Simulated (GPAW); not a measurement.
```
! title: Dielectric function and optical constants of BN
! method: DFT, PBE, plane-wave PAW (GPAW data sets), scalar-relativistic, RPA, optical limit (and 2 further levels or steps)
! program: GPAW 26.7.0
! settings of one run: response mesh 15×15×7, line width 0.12 eV, local field cutoff 50 eV, cutoff 550 eV, RPA kernel
! cost: 3 runs, 71 s in all on 1 thread of Arm Neoverse V1, shared host (the runs of this entry)
! notes: The database entry behind the starting cell has ideal inner coordinates that were not refined. The atoms keep their fractional positions in the strained cell; they aren’t relaxed. Excitons and phonon-assisted transitions are missing; PBE gaps are as a rule too small, which pulls the onset down and ε∞ up. Distinct maxima of Im ε, read by a parabola through the highest points, lie at 11.89 eV (12) and 12.92 eV (10) for E ∥ x.
! electronic dielectric constant ε∞, mean over x, y and z (by symmetry where fewer were run) (RPA): 4.45
! main peak of Im epsilon, first axis: 11.9 eV
CELL_PARAMETERS angstrom
2.48423 0.00000 0.00000
-1.24212 2.15141 0.00000
0.00000 0.00000 4.11328
ATOMIC_POSITIONS crystal
N 0.33333 0.66667 0.87500
N 0.66667 0.33333 0.37500
B 0.33333 0.66667 0.50000
B 0.66667 0.33333 0.00000
```

[Machine, clock and banner lines and Python warnings are left out of the logs.]

[Logs are printed without paths, hosts, clocks, repeated set-up lines and the standing remarks that a program may print on its own settings, such as how far it seeks lower states.]

[Hosts, paths, dates, database ids (printed as entryN), source tags and the programs' standing remarks are cut or masked in the printed files.]
